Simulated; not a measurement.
# FeS2 (Marcasite): a band-gap study from PBE to G0W0 at the band limit, part 2 of 3

The study climbs from cheap functionals to G0W0 on FeS2 (Marcasite) and then asks what each convergence step is worth.

Density functionals, hybrids, G0W0, plane waves, PAW. Known limits of the many-body steps: not at the basis limit; no spin polarisation; d states lean on the start; coarse k mesh.

So far. Step 5 (PBE0): The gap stands +2.14 eV against PBE, and the conduction bottom moves to (0.000, 0.250, 0.000). Step 6 (DDH-PBE0): The gap stands +0.46 eV against PBE; the share of exchange is 0.050, one over an ε∞ of 20.1.

In doubt: one-shot GW on d or f shells is unsure (steps 8, 9, 10, 11, 12), so the values of those runs are not to be relied on; masses and optical values from hybrid runs of this build are listed as unsure (step 12), which bears on the screening that GW takes from such a start.

### 7. Dielectric tensor

ε∞ sets how strongly the crystal screens. Perturbation theory gives it with local fields and without a sum over empty bands.

This step: dielectric response by perturbation theory, PBE, plane waves, PAW.

input.yaml reads:

```yaml
crystal:
  lattice:
    - [4.4446, 0.0, 0.0]
    - [0.0, 5.4246, 0.0]
    - [0.0, 0.0, 3.3864]
  atoms:
    - { symbol: Fe, position: [0.0, 0.0, 0.0] }
    - { symbol: Fe, position: [0.5, 0.5, 0.5] }
    - { symbol: S, position: [0.2004, 0.3787, 0.0] }
    - { symbol: S, position: [0.7996, 0.6213, 0.0] }
    - { symbol: S, position: [0.7004, 0.1213, 0.5] }
    - { symbol: S, position: [0.2996, 0.8787, 0.5] }
kpoints:
  mp_grid: { grid: [6, 4, 6] }
hamiltonian:
  xc: pbe
scf:
  occupations: { method: fixed }
dielectric: {}
```

On the command line:

```console
> dft run input.yaml --threads 3 --pin off --max-ram 92160MiB --backend cuda --events-out ev --progress --plain --runs-dir out --devices 1 --max-vram 13GiB
```

Numbers of over 12 decimals in the logs are rounded to 6 here.

Output:

```text
GPUs: using 1 of 1 available (devices: 1).
[...]
GPU FFT provider: cuFFT
GPU libraries: cuBLAS 13.8.2, cuFFT 12.4.0, cuSOLVER 12.3.4
Crystal: 6 atoms, lattice volume = 81.647 Å³
Basis set: ecut = 420 eV, 1607 PW (Γ), exchange–correlation on 60×80×48 points (8 copies of the dense FFT grid, shifted against one another)
Bands: 34, of which v1, the nominal top of the filled ones, is band 28 counted from 1 (27 counted from 0)
Symmetry: 8 space group operations
k-points: 76 of 144 (irreducible under 1 space group operation, time reversal used)
[...]
GPU buffer pool allocated for 28800 grid points (all kernels)
[...]
SCF iter   1: F=—  HF=-12572.391805 eV  |F-HF|=—  |Δ(HF+E_count)|=         —  Δρ=6.01e-3  dr2=8.91e-3  ethr=1.77e-3  ⟨swp⟩=4.9  Hψ=9238  notcnv=0  defer=275
[...]
SCF iter  11: F=-12572.389276 eV  HF=-12572.389276 eV  |F-HF|=7.28e-12  |Δ(HF+E_count)|=  4.00e-11  Δρ=1.49e-7  dr2=1.59e-11  ethr=1.00e-12  ⟨swp⟩=7.1  Hψ=8353  notcnv=0
SCF 1 converged in 11 iterations: F = -12572.389276 eV  dr2 = 1.59e-11
[...]
the response reads at least the filled bands of the reference SCF and the lowest empty band at each k-point, and that SCF's band table does not vouch for those bands. The notice of the band table in this run's record says why
[...]
SCF converged after 11 iterations
Free energy (F): -12572.389276 eV
[...]
Internal energy: -12572.389276 eV  (E = F + TS)
E sigma→0 (E₀):  -12572.389276 eV
Fermi energy:    12.465570 eV
[...]
--- Band table (eV; the first three rows and the last of 76) ---
  k-point 0: bands = [... 24 lower, 11.5336, 11.7619, 11.7987, 11.9849, 13.7292, 13.9236, 15.2877, 15.5774, ... 2 higher]
  k-point 1: bands = [... 24 lower, 11.5642, 11.6587, 12.2274, 12.2789, 13.9995, 14.0543, 14.7378, 15.2297, ... 2 higher]
  k-point 2: bands = [... 24 lower, 11.4909, 11.6268, 12.2683, 12.4057, 13.8213, 14.1024, 14.2938, 14.5645, ... 2 higher]
  k-point 75: bands = [... 24 lower, 11.8952, 11.8952, 12.1648, 12.1648, 14.1786, 14.1786, 14.5468, 14.5468, ... 2 higher]
--- Dielectric response (ions clamped): 3 representative field directions + reference, inside a basis on a mesh of 480 k-points (Σ response iterations 15) ---
  ε∞ (high-frequency dielectric tensor):
       21.662278    -0.000000    -0.000000
       -0.000000    20.058665     0.000000
       -0.000000     0.000000    18.590237
  Born effective charges Z* (e; rows j = field, columns β = displacement):
    site 0:
        -4.14254   -0.80406   -0.00000
        -0.56990   -4.87296   -0.00000
         0.00000   -0.00000   -3.45955
    site 1:
        -4.14254    0.80406   -0.00000
         0.56990   -4.87296   -0.00000
[...]
site 2:
[...]
site 3:
[...]
site 4:
[...]
-0.00000   -0.00000    1.72978
    site 5:
         2.07127    0.34830    0.00000
         0.37966    2.43648    0.00000
        -0.00000   -0.00000    1.72978
  Z* charge neutrality: 4.683e-3 e pre-enforcement
  solved inside a basis spanned on kpoints, on 8×6×10 k-points, its susceptibility summed on 10×8×12: ε∞ is read to err by 7.6e-2, Z* by 2.7e-2 e (field_mesh: kpoints solves on kpoints); Z* is corrected for what the basis lacks
```

Run time: 43 s. Hardware: 1 × NVIDIA H100 80GB HBM3 (shared by 6 runs) with 3 threads of AMD EPYC 7R13 (Zen 3), shared host; peak memory 2 GiB; 55 s of CPU time.

Numbers from this step:

- stated error of ε∞: 0.076

One over ε∞ averages 0.05, well under the quarter of exact exchange in PBE0, which by this rule of thumb may open the gap too far.

High-frequency dielectric tensor:

```
21.66  0.00  0.00
 0.00 20.06  0.00
 0.00  0.00 18.59
```

### 8. G0W0, 4×4×4 mesh, 86 empty bands, screening to 60 eV

Now the one-shot GW correction: screening in the RPA, then the self-energy of the levels asked for.

This step: G0W0 on PBE, plane waves, PAW.

input.yaml, as its differences from that of step 7:

```diff
@@ -13,3 +13,3 @@
 kpoints:
-  mp_grid: { grid: [6, 4, 6] }
+  mp_grid: { grid: [4, 4, 4] }
 hamiltonian:
@@ -18,2 +18,7 @@
   occupations: { method: fixed }
-dielectric: {}
+gw:
+  n_empty_bands: 86
+  ecut_chi: 60
+  qp_bands: [v2, c2]
+  qp_kpoints: band_edges
+  screening: { model: contour_deformation }
```

Output:

```text
GPUs: using 1 of 1 available (devices: 1).
[...]
GPU FFT provider: cuFFT
GPU libraries: cuBLAS 13.8.2, cuFFT 12.4.0, cuSOLVER 12.3.4
Crystal: 6 atoms, lattice volume = 81.647 Å³
Basis set: ecut = 420 eV, 1607 PW (Γ)
Bands: 34, of which v1, the nominal top of the filled ones, is band 28 counted from 1 (27 counted from 0)
Symmetry: 8 space group operations
[...]
k-points: 27 of 64
[...]
19    30     13.5841   -21.9700    -3.9430   -27.0769  0.6977    14.8192    14.7479  root ?
[...]
26    27     12.1639   -36.1849     6.8262   -30.1514  0.6429    12.9364    12.9566  root
    26    28     12.1639   -36.1849     6.8262   -30.1514  0.6429    12.9364    12.9566  root
    26    29     14.1780   -15.4124    -3.3832   -19.5476  0.7332    14.9450    14.9300  root
    26    30     14.1780   -15.4124    -3.3832   -19.5476  0.7332    14.9450    14.9300  root
[key lines of the parts left out:]
SCF converged after 8 iterations
Free energy (F): -12572.389823 eV
Fermi energy:    12.475296 eV
```

It took 12 s on 1 × NVIDIA H100 80GB HBM3 (shared by 6 runs) with 3 threads; peak memory 1.2 GiB.

Numbers from this step:

* bands summed: 114
* RPA ε∞ on this mesh (eigenvalues): 18.97, 20.08, 21.42
* plane waves in the screening matrix: 83
* G0W0 gap on the mesh: 1.087 eV
* k of the valence top: 0.25, 0, 0.25
* k of the conduction bottom: 0, 0, 0
* starting gap on the mesh: 0.8874 eV
* least direct G0W0 gap on the computed points: 1.329 eV

The gap on the mesh goes from 0.89 eV to 1.09 eV, a correction of +0.20 eV, though a band edge has moved to another state. The start differs from the 0.84 eV found before because this mesh misses an edge.

### 9. G0W0, 4×4×4 mesh, 243 empty bands, screening to 120 eV

Bands and screening cutoff are moved together, since each hides the error of the other.

input.yaml, as its differences from that of step 8:

```diff
@@ -19,4 +19,4 @@
 gw:
-  n_empty_bands: 86
-  ecut_chi: 60
+  n_empty_bands: 243
+  ecut_chi: 120
   qp_bands: [v2, c2]
```

Output:

```text
GPUs: using 1 of 1 available (devices: 1).
[...]
GPU FFT provider: cuFFT
GPU libraries: cuBLAS 13.8.2, cuFFT 12.4.0, cuSOLVER 12.3.4
Crystal: 6 atoms, lattice volume = 81.647 Å³
Basis set: ecut = 420 eV, 1607 PW (Γ)
Bands: 34, of which v1, the nominal top of the filled ones, is band 28 counted from 1 (27 counted from 0)
Symmetry: 8 space group operations
[...]
k-points: 27 of 64
[...]
1    30     14.1635   -21.7924    -4.3899   -26.9086  0.6793    14.9084    14.8899  root
[...]
26    27     12.1639   -36.1849     6.7226   -30.1514  0.6334    12.8368    12.8531  root
    26    28     12.1639   -36.1849     6.7226   -30.1514  0.6334    12.8368    12.8531  root
    26    29     14.1780   -15.4124    -3.7270   -19.5476  0.7249    14.5900    14.5862  root
    26    30     14.1780   -15.4124    -3.7270   -19.5476  0.7249    14.5900    14.5862  root
[key lines of the parts left out:]
SCF converged after 8 iterations
Free energy (F): -12572.389823 eV
Fermi energy:    12.475296 eV
```

The job ended after 33 s (1 × NVIDIA H100 80GB HBM3 (shared by 6 runs) with 3 threads; peak memory 1.5 GiB; 55 s of CPU time).

Numbers from this step:

| Quantity | Value |
| --- | --- |
| bands summed | 271 |
| RPA ε∞ on this mesh (eigenvalues) | 18.76, 19.77, 20.94 |
| plane waves in the screening matrix | 225 |
| G0W0 gap on the mesh | 0.8479 eV |
| k of the valence top | 0.25, 0, 0.25 |
| k of the conduction bottom | 0, 0, 0 |
| starting gap on the mesh | 0.8874 eV |
| least direct G0W0 gap on the computed points | 1.210 eV |

Against the run with 4×4×4 mesh, 86 empty bands, screening to 60 eV, the gap moves by −0.24 eV.

### 10. G0W0, 4×4×4 mesh, 524 empty bands, screening to 200 eV

input.yaml, as its differences from that of step 9:

```diff
@@ -19,4 +19,4 @@
 gw:
-  n_empty_bands: 243
-  ecut_chi: 120
+  n_empty_bands: 524
+  ecut_chi: 200.0
   qp_bands: [v2, c2]
```

Output:

```text
GPUs: using 1 of 1 available (devices: 1).
[...]
GPU FFT provider: cuFFT
GPU libraries: cuBLAS 13.8.2, cuFFT 12.4.0, cuSOLVER 12.3.4
Crystal: 6 atoms, lattice volume = 81.647 Å³
Basis set: ecut = 420 eV, 1607 PW (Γ)
Bands: 34, of which v1, the nominal top of the filled ones, is band 28 counted from 1 (27 counted from 0)
Symmetry: 8 space group operations
[...]
k-points: 27 of 64
[...]
GPU buffer pool allocated for 28800 grid points (all kernels)
[...]
SCF iter   1: F=—  HF=-12572.392679 eV  |F-HF|=—  |Δ(HF+E_count)|=         —  Δρ=5.94e-3  dr2=8.93e-3  ethr=1.77e-3  ⟨swp⟩=4.8  Hψ=3294  notcnv=0  defer=95
[...]
SCF iter   8: F=-12572.389823 eV  HF=-12572.389824 eV  |F-HF|=1.53e-8  |Δ(HF+E_count)|=   2.98e-9  Δρ=5.21e-6  dr2=2.09e-8  ethr=1.79e-10  ⟨swp⟩=7.3  Hψ=3002  notcnv=0
SCF 1 converged in 8 iterations: F = -12572.389823 eV  dr2 = 2.09e-8
[...]
G₀W₀ screening: q 1/27
[... further progress lines ...]
SCF converged after 8 iterations
Free energy (F): -12572.389823 eV
[...]
Internal energy: -12572.389823 eV  (E = F + TS)
E sigma→0 (E₀):  -12572.389823 eV
Fermi energy:    12.475296 eV
[...]
--- Band table (eV; the first three rows and the last of 27) ---
  k-point 0: bands = [... 24 lower, 11.5330, 11.7610, 11.7988, 11.9841, 13.7284, 13.9242, 15.2868, 15.5766, ... 2 higher]
  k-point 1: bands = [... 24 lower, 11.5635, 11.5719, 12.3233, 12.4335, 14.0615, 14.1635, 14.2037, 14.9657, ... 2 higher]
  k-point 2: bands = [... 24 lower, 11.5951, 11.5951, 12.1182, 12.1182, 13.9590, 13.9590, 14.1581, 14.1581, ... 2 higher]
  k-point 26: bands = [... 24 lower, 11.8958, 11.8958, 12.1639, 12.1639, 14.1780, 14.1780, 14.5464, 14.5464, ... 2 higher]
[...]
0    27     11.7988   -33.7970     5.0533   -29.3383  0.6281    12.3809    12.3934  root
     0    28     11.9841   -30.6315     2.8050   -28.3790  0.6517    12.5289    12.5366  root
     0    29     13.7284   -11.6223    -3.9275   -15.5217  0.7514    13.7003    13.7003  root
     0    30     13.9242   -25.6471    -3.8870   -30.2447  0.6616    14.6505    14.6348  root
     1    27     12.3233   -33.4380     5.1069   -28.8273  0.6475    12.8126    12.8195  root
     1    28     12.4335   -33.5090     5.4157   -28.5432  0.6502    12.8776    12.8834  root
     1    29     14.0615   -23.9823    -4.4638   -29.0941  0.6642    14.7235    14.7096  root
     1    30     14.1635   -21.7924    -4.5751   -26.9086  0.6727    14.7151    14.7047  root
     2    27     12.1182   -35.5855     6.3484   -29.8034  0.6260    12.6724    12.6846  root
     2    28     12.1182   -35.5855     6.3484   -29.8034  0.6260    12.6724    12.6846  root
     2    29     13.9590   -22.1668    -5.8025   -28.6315  0.6632    14.6389    14.6212  root
     2    30     13.9590   -22.1668    -5.8025   -28.6315  0.6632    14.6389    14.6212  root
     3    27     11.9406   -33.5119     4.9197   -29.1573  0.6357    12.4955    12.5057  root
     3    28     11.9619   -29.9884     4.0535   -26.2988  0.6585    12.3217    12.3257  root
     3    29     13.6610   -14.5155    -3.5268   -18.1833  0.7354    13.8023    13.8020  root
     3    30     13.7590   -24.3026    -3.8069   -28.7747  0.6723    14.4350    14.4242  root
     4    27     12.2454   -33.3787     5.5689   -28.2685  0.6450    12.6972    12.7040  root
     4    28     12.4211   -33.0298     5.1759   -28.2958  0.6520    12.8574    12.8630  root
     4    29     13.9389   -21.5510    -4.7337   -26.8688  0.6783    14.5335    14.5230  root
     4    30     14.1447   -20.4651    -5.2571   -26.2479  0.6776    14.6799    14.6702  root
     5    27     12.1341   -35.8322     6.4555   -29.9469  0.6254    12.6921    12.7044  root
     5    28     12.1341   -35.8322     6.4555   -29.9469  0.6254    12.6921    12.7044  root
     5    29     13.6032   -23.6079    -5.0760   -29.3997  0.6663    14.3340    14.3191  root
     5    30     13.6032   -23.6079    -5.0760   -29.3997  0.6663    14.3340    14.3191  root
[...]
25    27     11.9813   -33.0971     5.3211   -28.2686  0.6352    12.4648    12.4740  root
    25    28     11.9813   -33.0971     5.3211   -28.2686  0.6352    12.4648    12.4740  root
    25    29     14.1653   -21.7008    -4.0494   -26.2739  0.6799    14.6975    14.6890  root
    25    30     14.1653   -21.7008    -4.0494   -26.2739  0.6799    14.6975    14.6890  root
    26    27     12.1639   -36.1849     6.6101   -30.1514  0.6253    12.7282    12.7405  root
    26    28     12.1639   -36.1849     6.6101   -30.1514  0.6253    12.7282    12.7405  root
    26    29     14.1780   -15.4124    -3.9022   -19.5476  0.7215    14.4122    14.4110  root
    26    30     14.1780   -15.4124    -3.9022   -19.5476  0.7215    14.4122    14.4110  root
```

Elapsed: 70 s, on 1 × NVIDIA H100 80GB HBM3 (shared by 6 runs) with 3 threads; peak memory 2.7 GiB.

This step gave:

```
bands summed                                 : 552
RPA ε∞ on this mesh (eigenvalues)            : 18.69, 19.69, 20.84
plane waves in the screening matrix          : 517
q-points in the mesh                         : 64
G0W0 gap on the mesh                         : 0.7868 eV
k of the valence top                         : 0.25, 0, 0.25
k of the conduction bottom                   : 0, 0, 0
starting gap on the mesh                     : 0.8874 eV
Z at the valence top                         : 0.6545
Z at the conduction bottom                   : 0.7514
least direct G0W0 gap on the computed points : 1.164 eV
```

Against the run with 4×4×4 mesh, 243 empty bands, screening to 120 eV, the gap moves by −0.06 eV.

Limits: finite bands, cutoff and mesh; no spin polarisation; d states lean on the start; coarse k mesh. v1 is the top filled band, c1 the lowest empty one. The levels before and after the correction (eV, zero at the valence-band top of each column):

```
           conduction bottom  valence top
Kohn-Sham               0.89         0.00
     G0W0               0.79         0.00
```

```
                      level  occupation  energy (eV)
Kohn-Sham              Γ v2           2       -0.676
Kohn-Sham              Γ v1           2       -0.491
Kohn-Sham              Γ c1           0        1.253
Kohn-Sham              Γ c2           0        1.449
Kohn-Sham  (0.25 0 0.25) v2           2       -0.207
Kohn-Sham  (0.25 0 0.25) v1           2       -0.004
Kohn-Sham  (0.25 0 0.25) c1           0        1.324
Kohn-Sham  (0.25 0 0.25) c2           0        1.705
     G0W0              Γ v2           2       -0.520
     G0W0              Γ v1           2       -0.377
     G0W0              Γ c1           0        0.787
     G0W0              Γ c2           0        1.721
     G0W0  (0.25 0 0.25) v2           2       -0.220
     G0W0  (0.25 0 0.25) v1           2        0.000
     G0W0  (0.25 0 0.25) c1           0        1.505
     G0W0  (0.25 0 0.25) c2           0        1.844
```

The parts of the quasiparticle energy at the two band edges (eV; QP = start + Σx + Σc − Vxc):

```
      run               edge  start      Σx     Σc     Vxc     Z     QP
114 bands        valence top  12.47  -33.14   5.54  -28.32  0.67  13.19
114 bands  conduction bottom  13.73  -11.62  -3.35  -15.52  0.76  14.28
271 bands        valence top  12.47  -33.14   5.39  -28.32  0.66  13.04
271 bands  conduction bottom  13.73  -11.62  -3.74  -15.52  0.75  13.89
552 bands        valence top  12.47  -33.14   5.26  -28.32  0.65  12.91
552 bands  conduction bottom  13.73  -11.62  -3.93  -15.52  0.75  13.70
```

 Where G0W0 reorders the edges (114 bands, 271 bands and 552 bands), the two states listed lie further apart at the start than the starting gap.

### 11. G0W0@PBE, 4×2×4 mesh, 243 empty bands, screening to 120 eV

A second mesh at equal bands and cutoff isolates the sampling error. Bands and cutoff differ from the step before, so it is read against an earlier run that matches them.

input.yaml, as its differences from that of step 10:

```diff
@@ -13,3 +13,3 @@
 kpoints:
-  mp_grid: { grid: [4, 4, 4] }
+  mp_grid: { grid: [4, 2, 4] }
 hamiltonian:
@@ -19,4 +19,4 @@
 gw:
-  n_empty_bands: 524
-  ecut_chi: 200.0
+  n_empty_bands: 243
+  ecut_chi: 120
   qp_bands: [v2, c2]
```

Output:

```text
GPUs: using 1 of 1 available (devices: 1).
[...]
GPU FFT provider: cuFFT
GPU libraries: cuBLAS 13.8.2, cuFFT 12.4.0, cuSOLVER 12.3.4
Crystal: 6 atoms, lattice volume = 81.647 Å³
Basis set: ecut = 420 eV, 1607 PW (Γ)
Bands: 34, of which v1, the nominal top of the filled ones, is band 28 counted from 1 (27 counted from 0)
Symmetry: 8 space group operations
[...]
k-points: 18 of 32
[...]
1    30     14.1641   -21.8210    -4.3592   -26.9080  0.6801    14.9094    14.8920  root
[...]
17    27     12.1678   -36.1975     6.7330   -30.1536  0.6332    12.8405    12.8568  root
    17    28     12.1678   -36.1975     6.7330   -30.1536  0.6332    12.8405    12.8568  root
    17    29     14.1756   -15.3526    -3.7883   -19.5500  0.7247    14.5885    14.5846  root
    17    30     14.1756   -15.3526    -3.7883   -19.5500  0.7247    14.5885    14.5846  root
[key lines of the parts left out:]
SCF converged after 8 iterations
Free energy (F): -12572.381899 eV
Fermi energy:    12.477333 eV
```

Elapsed: 18 s, on 1 × NVIDIA H100 80GB HBM3 (shared by 6 runs) with 3 threads; peak memory 1.4 GiB.

This step gave:

| Property | Result |
| --- | --- |
| bands summed | 271 |
| RPA ε∞ on this mesh (eigenvalues) | 18.57, 20.09, 20.76 |
| plane waves in the screening matrix | 225 |
| G0W0 gap on the mesh | 0.8508 eV |
| k of the valence top | 0.25, 0, 0.25 |
| k of the conduction bottom | 0, 0, 0 |
| starting gap on the mesh | 0.8832 eV |
| least direct G0W0 gap on the computed points | 1.230 eV |

Against the run with 4×4×4 mesh, 243 empty bands, screening to 120 eV, the gap moves by +0.003 eV.

### 12. G0W0@HSE06, 4×4×4 mesh, 243 empty bands, screening to 120 eV

The same correction from a different start measures what one shot leaves open.

This step: G0W0 on HSE06, plane waves, PAW.

input.yaml, as its differences from that of step 11:

```diff
@@ -13,5 +13,5 @@
 kpoints:
-  mp_grid: { grid: [4, 2, 4] }
+  mp_grid: { grid: [4, 4, 4] }
 hamiltonian:
-  xc: pbe
+  xc: hse06
 scf:
```

Output:

```text
GPUs: using 1 of 1 available (devices: 1).
[...]
GPU FFT provider: cuFFT
GPU libraries: cuBLAS 13.8.2, cuFFT 12.4.0, cuSOLVER 12.3.4
Crystal: 6 atoms, lattice volume = 81.647 Å³
Basis set: ecut = 420 eV, 1607 PW (Γ)
Bands: 34, of which v1, the nominal top of the filled ones, is band 28 counted from 1 (27 counted from 0)
Symmetry: 8 space group operations
[...]
k-points: 27 of 64
[...]
1    29     14.3179   -16.4988    -3.1552   -20.1257  0.7737    14.7913    14.7896  root
     1    30     14.8078   -18.1223    -4.4755   -23.0247  0.7550    15.2365    15.2346  root
[...]
26    27     10.6170   -31.8514     4.9733   -28.0887  0.7198    11.8074    11.8276  root
    26    28     10.6170   -31.8514     4.9733   -28.0887  0.7198    11.8074    11.8276  root
    26    29     14.5058   -13.1761    -3.8007   -17.2448  0.7854    14.7744    14.7738  root
    26    30     14.5058   -13.1761    -3.8007   -17.2448  0.7854    14.7744    14.7738  root
[key lines of the parts left out:]
Free energy (F): -12570.660674 eV
Fermi energy:    11.508233 eV
```

Wall time 90 s (1 × NVIDIA H100 80GB HBM3 (shared by 6 runs) with 3 threads); peak memory 1.9 GiB; 86 s of CPU time.

This step gave:

* bands summed: 271
* RPA ε∞ on this mesh (eigenvalues): 7.909, 8.926, 9.662
* plane waves in the screening matrix: 225
* G0W0 gap on the mesh: 1.787 eV
* k of the valence top: 0, 0, 0
* k of the conduction bottom: 0, 0.25, 0
* starting gap on the mesh: 2.413 eV
* least direct G0W0 gap on the computed points: 1.807 eV

Against the run with 4×4×4 mesh, 243 empty bands, screening to 120 eV on PBE, the gap moves by +0.94 eV, while the start moved by +1.53 eV.

[end of part 2 of 3]

[Paths, hosts, dates, memory and timing lines, banners, echoed tables and standing remarks are left out of the program output.]

[Logs are printed without paths, hosts, clocks, repeated set-up lines and the standing remarks that a program may print on its own settings, such as how far it seeks lower states.]

[Runs of the session that timed out or met a known fault of the program may be left out.]

[Cells called generated may have been cut or substituted from an entry of the Crystallography Open Database or the Materials Project.]

[Hosts, paths, dates, database ids (printed as entryN), source tags and the programs' standing remarks are cut or masked in the printed files.]
